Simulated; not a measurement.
Computed results, one entry a study.

```
! title: Lattice dynamics of GaNi (Pm-3m)
! method: DFT PBEsol, scalar-relativistic, plane waves, PAW
! program: unnamed code
! settings of one run: cutoff 420 eV, 16×16×16 k-mesh, 4×4×4 q-mesh, Methfessel-Paxton occupations, smearing width 0.15 eV
! cost: 2 runs, 15 min in all on 4 threads of Arm Neoverse N1, shared host (the runs of this entry)
! notes: The database entry behind the starting cell differs from later determinations by our own check (about 0.2 % long). This run has no spin polarisation, although Ni can carry a moment. With no gap, or one that is small against the smearing, the frequencies hang on the k mesh and the smearing, most of all near Kohn anomalies. The phonon runs are without spin polarisation, although the cell has an odd electron count. These are harmonic frequencies at zero temperature: anharmonic shifts, linewidths and thermal expansion are left out.
! space group (within 0.01 Å): Pm-3m
! volume per atom: 11.9 Å³
! electronic character: no gap on this mesh
! highest optical mode at the zone centre (no LO-TO term): 212 cm⁻¹
! lowest optical zone-centre mode: 212 cm⁻¹
! lowest mode on the q mesh (acoustic modes at Γ apart): 37.2 cm⁻¹
! highest frequency on the path or at a solved wavevector: 249 cm⁻¹
! zero-point energy per atom: 29.1 meV
! heat capacity at 300 K: 23.7 J/(mol atoms K)
! vibrational entropy at 300 K: 34.8 J/(mol atoms K)
! Debye temperature (second moment): 310 K
! imaginary modes on the 4×4×4 q mesh: none
CELL_PARAMETERS angstrom
2.87289 0.00000 0.00000
0.00000 2.87289 0.00000
0.00000 0.00000 2.87289
ATOMIC_POSITIONS crystal
Ga 0.00000 0.00000 0.00000
Ni 0.50000 0.50000 0.50000
```

[Logs are printed without paths, hosts, clocks, repeated set-up lines and the standing remarks that a program may print on its own settings, such as how far it seeks lower states.]

[Hosts, paths, dates, database ids (printed as entryN), source tags and the programs' standing remarks are cut or masked in the printed files.]
